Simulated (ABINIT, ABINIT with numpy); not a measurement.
# SiC (scaled on purpose to 1.04 of the tabulated volume): electron–phonon self-energy of the band edges in ABINIT, part 2 of 2

Wanted: Fan–Migdal and Debye–Waller terms at the band edges of SiC (scaled on purpose to 1.04 of the tabulated volume), and their convergence with the wavevector mesh.

ABINIT 10.8.3; DFT PBE, scalar-relativistic, plane waves, PseudoDojo norm-conserving pseudopotentials.

So far. Step 7 (Self-energy, k-mesh 16×16×16, fine mesh 16×16×16): On the mass shell the zero-point shift moves by +21 meV from the mesh before.

### 8. Bands for the sum, k-mesh 24×24×24

The geometry of step 4 again, with the k-mesh changed.

File nscf24_14.abi:

```
# bands on the mesh of the sum
iscf -2
getden_filepath "gso_DEN"
tolwfr 1.0d-16
nbdbuf 4
prtwf 1

# basis, mesh and filling
ecut 41.0
ngkpt 24 24 24
nshiftk 1
shiftk 0.0 0.0 0.0
istwfk *1
occopt 1
nband 18
nstep 100
diemac 9.0
prtebands 0
prtgsr 0

# cell and atoms
acell 3*1.0 Angstrom
rprim 
    -2.207674341 0.0 2.207674341
    0.0 2.207674341 2.207674341
    -2.207674341 2.207674341 0.0
ntypat 2
znucl 14 6
natom 2
typat 1 2
xred 
    0.0 0.0 0.0
    0.25 0.25 0.25
pp_dirpath "./pseudo"
pseudos "Si.upf, C.upf"
```

The mesh is denser.

Launch:

```
> OMP_NUM_THREADS=1 mpirun -n 5 abinit nscf24_14.abi > nscf24_14.log
```

Numbers of over 12 decimals in the logs are rounded to 6 here.

What it wrote:

```text
- input  file    -> nscf24_14.abi
- output file    -> nscf24_14.abo
- root for input  files -> nscf24_14i
- root for output files -> nscf24_14o

 Symmetries : space group F-4 3 m (#216); Bravais cF (face-center cubic)
================================================================================
 Values of the parameters that define the memory need of the present run
     intxc =       0    ionmov =       0      iscf =      -2    lmnmax =       6
     lnmax =       6     mgfft =      36  mpssoang =       3    mqgrid =    3001
[...]
[...]
                       outvars : Printing only first  50 k-points.
           xangst      0.0000000000E+00  0.0000000000E+00  0.0000000000E+00
[...]
xcart      0.0000000000E+00  0.0000000000E+00  0.0000000000E+00
                      -2.0859499398E+00  2.0859499398E+00  2.0859499398E+00
             xred      0.0000000000E+00  0.0000000000E+00  0.0000000000E+00
                       2.5000000000E-01  2.5000000000E-01  2.5000000000E-01
            znucl       14.00000    6.00000

================================================================================
```

The job ended after 2.2 min (5 MPI ranks of Intel Xeon at 2.80GHz (Skylake/Cascade Lake), shared host; peak memory 0.12 GiB).

### 9. Self-energy, k-mesh 24×24×24, fine mesh 24×24×24

A denser mesh for the sum, with the potentials interpolated from the coarse one.

File eph_q24.abi:

```
# electron-phonon self-energy
optdriver 7
eph_task 4
getddb_filepath "merged_DDB"
getdvdb_filepath "merged_DVDB"
getwfk_filepath "nscf24_14o_WFK"
getpot_filepath "gso_POT"
ddb_ngqpt 4 4 4
eph_ngqpt_fine 24 24 24
eph_stern 1
eph_intmeth 1
zcut 0.01 eV
tmesh 0.0 100.0 9
gw_qprange 0
symsigma 1
eph_frohl_ntheta 12
nfreqsp 241
freqspmax 2.4 eV
prtphdos 0
mixprec 1
boxcutmin 1.1
tolwfr 1.0d-14

# basis, mesh and filling
ecut 41.0
ngkpt 24 24 24
nshiftk 1
shiftk 0.0 0.0 0.0
istwfk *1
occopt 1
nband 14
nstep 100
diemac 9.0
prtebands 0
prtgsr 0

# cell and atoms
acell 3*1.0 Angstrom
rprim 
    -2.207674341 0.0 2.207674341
    0.0 2.207674341 2.207674341
    -2.207674341 2.207674341 0.0
ntypat 2
znucl 14 6
natom 2
typat 1 2
xred 
    0.0 0.0 0.0
    0.25 0.25 0.25
pp_dirpath "./pseudo"
pseudos "Si.upf, C.upf"
```

Launch:

```
> OMP_NUM_THREADS=1 mpirun -n 5 abinit eph_q24.abi > eph_q24.log
```

What it wrote:

```text
- input  file    -> eph_q24.abi
- output file    -> eph_q24.abo
- root for input  files -> eph_q24i
- root for output files -> eph_q24o

 Symmetries : space group F-4 3 m (#216); Bravais cF (face-center cubic)
================================================================================
 Values of the parameters that define the memory need of the present run
     intxc =       0    ionmov =       0      iscf =       7    lmnmax =       6
     lnmax =       6     mgfft =      20  mpssoang =       3    mqgrid =    3001
[...]
tolwfr      1.00000000E-14
            tmesh      0.00000000E+00  1.00000000E+02  9.00000000E+00
            typat      1  2
           xangst      0.0000000000E+00  0.0000000000E+00  0.0000000000E+00
[...]
xcart      0.0000000000E+00  0.0000000000E+00  0.0000000000E+00
                      -2.0859499398E+00  2.0859499398E+00  2.0859499398E+00
             xred      0.0000000000E+00  0.0000000000E+00  0.0000000000E+00
                       2.5000000000E-01  2.5000000000E-01  2.5000000000E-01
             zcut      3.67493222E-04 Hartree
            znucl       14.00000    6.00000

================================================================================
```

The job ended after 1.8 min (5 MPI ranks; peak memory 0.26 GiB).

Bands 1 to 4 are filled; E_QP and Z are left blank where the level sits near a pole and the linearised equation fails. Self energy, by row:

```csv
T (K),k1,k2,k3,band,E_KS (eV),E_QP (eV),E_QP - E_KS (eV),Re Sigma(E_KS) (eV),Im Sigma(E_KS) (eV),Z,Fan-Migdal (eV),Debye-Waller (eV)
0,0,0,0,2,6.45,6.538,0.087,0.108,-0.002,0.805,-1.373,1.481
0,0,0,0,3,6.45,6.538,0.087,0.108,-0.002,0.805,-1.373,1.481
0,0,0,0,4,6.45,6.538,0.087,0.108,-0.002,0.805,-1.373,1.481
0,0,0,0,5,12.22,12.14,-0.077,-0.119,-0.062,0.646,-0.395,0.276
300,0,0,0,2,6.45,6.55,0.099,0.125,-0.005,0.791,-1.889,2.014
300,0,0,0,3,6.45,6.55,0.099,0.125,-0.005,0.791,-1.889,2.014
300,0,0,0,4,6.45,6.55,0.099,0.125,-0.005,0.791,-1.889,2.014
300,0,0,0,5,12.22,12.14,-0.079,-0.146,-0.086,0.541,-0.524,0.377
600,0,0,0,2,6.45,6.578,0.128,0.173,-0.017,0.739,-2.983,3.156
600,0,0,0,3,6.45,6.578,0.128,0.173,-0.017,0.739,-2.983,3.156
600,0,0,0,4,6.45,6.578,0.128,0.173,-0.017,0.739,-2.983,3.156
600,0,0,0,5,12.22,-,-,-0.209,-0.149,-,-0.803,0.594
0,0.5,0.5,0,3,3.337,3.356,0.02,0.036,-0.072,0.542,-0.871,0.907
0,0.5,0.5,0,4,3.337,3.356,0.02,0.036,-0.072,0.542,-0.871,0.907
0,0.5,0.5,0,5,7.847,7.789,-0.058,-0.063,-0.001,0.925,-0.135,0.073
300,0.5,0.5,0,3,3.337,3.359,0.022,0.039,-0.087,0.58,-1.198,1.237
300,0.5,0.5,0,4,3.337,3.359,0.022,0.039,-0.087,0.58,-1.198,1.237
300,0.5,0.5,0,5,7.847,7.781,-0.065,-0.072,-0.002,0.905,-0.182,0.109
600,0.5,0.5,0,3,3.337,3.363,0.026,0.043,-0.13,0.606,-1.9,1.943
600,0.5,0.5,0,4,3.337,3.363,0.026,0.043,-0.13,0.606,-1.9,1.943
600,0.5,0.5,0,5,7.847,7.765,-0.082,-0.105,-0.007,0.78,-0.288,0.183
```

Non-adiabatic Allen-Heine-Cardona theory, fixed cell. Shift of the fundamental gap, on the mass shell against temperature:

```csv
temperature (K),"shift of the fundamental gap, on the mass shell (meV)"
0,-171
100,-173
200,-181
300,-197
400,-220
500,-247
600,-278
700,-309
800,-343
```

On the mass shell the zero-point shift moves by +3 meV from the mesh before.

### 10. Self-energy on 24×24×24, no Fröhlich term, k-mesh 24×24×24, fine mesh 24×24×24

eph_q24-nofrohl.abi, as its differences from eph_q24.abi of step 9:

```diff
@@ -15,3 +15,3 @@
 symsigma 1
-eph_frohl_ntheta 12
+eph_frohl_ntheta 0
 nfreqsp 241
```

Launch:

```
> OMP_NUM_THREADS=1 mpirun -n 5 abinit eph_q24-nofrohl.abi > eph_q24-nofrohl.log
```

What it wrote:

```text
- input  file    -> eph_q24-nofrohl.abi
- output file    -> eph_q24-nofrohl.abo
- root for input  files -> eph_q24-nofrohli
- root for output files -> eph_q24-nofrohlo

 Symmetries : space group F-4 3 m (#216); Bravais cF (face-center cubic)
================================================================================
 Values of the parameters that define the memory need of the present run
     intxc =       0    ionmov =       0      iscf =       7    lmnmax =       6
     lnmax =       6     mgfft =      20  mpssoang =       3    mqgrid =    3001
[...]
tolwfr      1.00000000E-14
            tmesh      0.00000000E+00  1.00000000E+02  9.00000000E+00
            typat      1  2
           xangst      0.0000000000E+00  0.0000000000E+00  0.0000000000E+00
[...]
xcart      0.0000000000E+00  0.0000000000E+00  0.0000000000E+00
                      -2.0859499398E+00  2.0859499398E+00  2.0859499398E+00
             xred      0.0000000000E+00  0.0000000000E+00  0.0000000000E+00
                       2.5000000000E-01  2.5000000000E-01  2.5000000000E-01
             zcut      3.67493222E-04 Hartree
            znucl       14.00000    6.00000

================================================================================
```

Wall time 69 s (5 MPI ranks); peak memory 0.26 GiB.

Numbers from this step:

```yaml
zero_point_shift_linearised: -125 meV
zero_point_shift_on_the_mass_shell: -147 meV
valence_shift: 96 meV, on the mass shell, 0 K
conduction_shift: -51 meV, on the mass shell, 0 K
gap_shift_at_300_k: -173 meV
```

Bands 1 to 4 are filled; E_QP and Z are left blank where the level sits near a pole and the linearised equation fails. Self energy, by row:

```csv
T (K),k1,k2,k3,band,E_KS (eV),E_QP (eV),E_QP - E_KS (eV),Re Sigma(E_KS) (eV),Im Sigma(E_KS) (eV),Z,Fan-Migdal (eV),Debye-Waller (eV)
0,0,0,0,2,6.45,6.528,0.078,0.096,-0.002,0.805,-1.385,1.481
0,0,0,0,3,6.45,6.528,0.078,0.096,-0.002,0.805,-1.385,1.481
0,0,0,0,4,6.45,6.528,0.078,0.096,-0.002,0.805,-1.385,1.481
0,0,0,0,5,12.22,12.15,-0.069,-0.107,-0.062,0.646,-0.383,0.276
300,0,0,0,2,6.45,6.54,0.09,0.113,-0.005,0.791,-1.901,2.014
300,0,0,0,3,6.45,6.54,0.09,0.113,-0.005,0.791,-1.901,2.014
300,0,0,0,4,6.45,6.54,0.09,0.113,-0.005,0.791,-1.901,2.014
300,0,0,0,5,12.22,12.14,-0.073,-0.134,-0.086,0.541,-0.512,0.377
600,0,0,0,2,6.45,6.569,0.119,0.161,-0.017,0.739,-2.995,3.156
600,0,0,0,3,6.45,6.569,0.119,0.161,-0.017,0.739,-2.995,3.156
600,0,0,0,4,6.45,6.569,0.119,0.161,-0.017,0.739,-2.995,3.156
600,0,0,0,5,12.22,-,-,-0.197,-0.149,-,-0.791,0.594
0,0.5,0.5,0,3,3.337,3.35,0.013,0.024,-0.072,0.542,-0.883,0.907
0,0.5,0.5,0,4,3.337,3.35,0.013,0.024,-0.072,0.542,-0.883,0.907
0,0.5,0.5,0,5,7.847,7.8,-0.047,-0.051,-0.001,0.925,-0.123,0.073
300,0.5,0.5,0,3,3.337,3.352,0.015,0.027,-0.087,0.58,-1.21,1.237
300,0.5,0.5,0,4,3.337,3.352,0.015,0.027,-0.087,0.58,-1.21,1.237
300,0.5,0.5,0,5,7.847,7.792,-0.054,-0.06,-0.002,0.905,-0.17,0.109
600,0.5,0.5,0,3,3.337,3.356,0.019,0.031,-0.13,0.606,-1.912,1.943
600,0.5,0.5,0,4,3.337,3.356,0.019,0.031,-0.13,0.606,-1.912,1.943
600,0.5,0.5,0,5,7.847,7.774,-0.072,-0.093,-0.007,0.78,-0.276,0.183
```

Non-adiabatic Allen-Heine-Cardona theory, fixed cell. Shift of the fundamental gap, on the mass shell against temperature:

```csv
temperature (K),"shift of the fundamental gap, on the mass shell (meV)"
0,-147
100,-149
200,-157
300,-173
400,-196
500,-223
600,-254
700,-285
800,-319
```

This run: without the analytic Froehlich term at the zone centre.

The two runs compared:

```csv
quantity,this run,reference run on the same mesh,difference
zero-point shift on the mass shell (meV),-147,-171,24
"valence shift (meV, on the mass shell, 0 K)",96,108,-12
"conduction shift (meV, on the mass shell, 0 K)",-51,-63,12
gap shift at 300 K (meV),-173,-197,24
```

The two runs differ clearly in the conduction shift: -51 meV, on the mass shell, 0 K against -63 meV, on the mass shell, 0 K.

### 11. Convergence with the mesh

This step: DFT PBE, scalar-relativistic, plane waves, PseudoDojo norm-conserving pseudopotentials (ABINIT with numpy post-processing).

Hardware: a CPU of Intel Xeon at 2.80GHz (Skylake/Cascade Lake), shared host.

Fundamental gap on each mesh; potentials interpolated from the coarse mesh. Series, by row:

```csv
mesh of the sum,Kohn-Sham gap (eV),"zero-point shift, linearised quasiparticle equation (meV)",zero-point shift on the mass shell (meV),the same without the Froehlich term at the zone centre (meV),shift at 300 K on the mass shell (meV),CPU time with the phonons (s)
4x4x4,1.397,-199,-279,-153,-296,8464
8x8x8,1.397,-172,-195,-125,-219,8532
16x16x16,1.397,-151,-174,-138,-199,8768
24x24x24,1.397,-145,-171,-147,-197,9615
```

### 12. Summary of results

```
Kohn–Sham gap                                     : 1.40 eV
zero-point shift of the gap, 4×4×4 wavevectors    : -279 meV on the mass shell, -199 meV linearised
zero-point shift of the gap, 8×8×8 wavevectors    : -195 meV on the mass shell, -172 meV linearised
zero-point shift of the gap, 16×16×16 wavevectors : -174 meV on the mass shell, -151 meV linearised
zero-point shift of the gap, 24×24×24 wavevectors : -171 meV on the mass shell, -145 meV linearised
shift at 300 K, densest mesh                      : -197 meV
```

What this shows: Zero-point motion shifts the gap of SiC (scaled on purpose to 1.04 of the tabulated volume) by -171 meV on the densest mesh, 12 % of the Kohn–Sham gap, and heating to 300 K adds -26 meV. The cell is of space group F-43m, at a pressure of -5 GPa at this level. On the densest mesh the valence top moves by +108 meV and the conduction bottom by -63 meV at 0 K. The last refinement of the mesh changed the shift by +3 meV, which is small against the shift. The Fröhlich pole makes the plain sum converge as a + b/N at large N. The last two meshes, N = 16 and 24, extrapolate to a = -165 meV, against -171 meV with the analytic term on the densest mesh; coarser meshes do not yet follow the law. Without the analytic Fröhlich term at the zone centre the densest mesh gives -147 meV against -171 meV with it. The difference is the size of the analytic term on this mesh. Thermal expansion and anharmonic terms are left out, and cutoffs and meshes are modest. On the mass shell means the self-energy taken at the Kohn–Sham level; linearised means that value times the weight Z.

[Launcher and loader lines and one remark on files are left out of these logs.]

[Logs are printed without paths, hosts, clocks, repeated set-up lines and the standing remarks that a program may print on its own settings, such as how far it seeks lower states.]

[Hosts, paths, dates, database ids (printed as entryN), source tags and the programs' standing remarks are cut or masked in the printed files.]
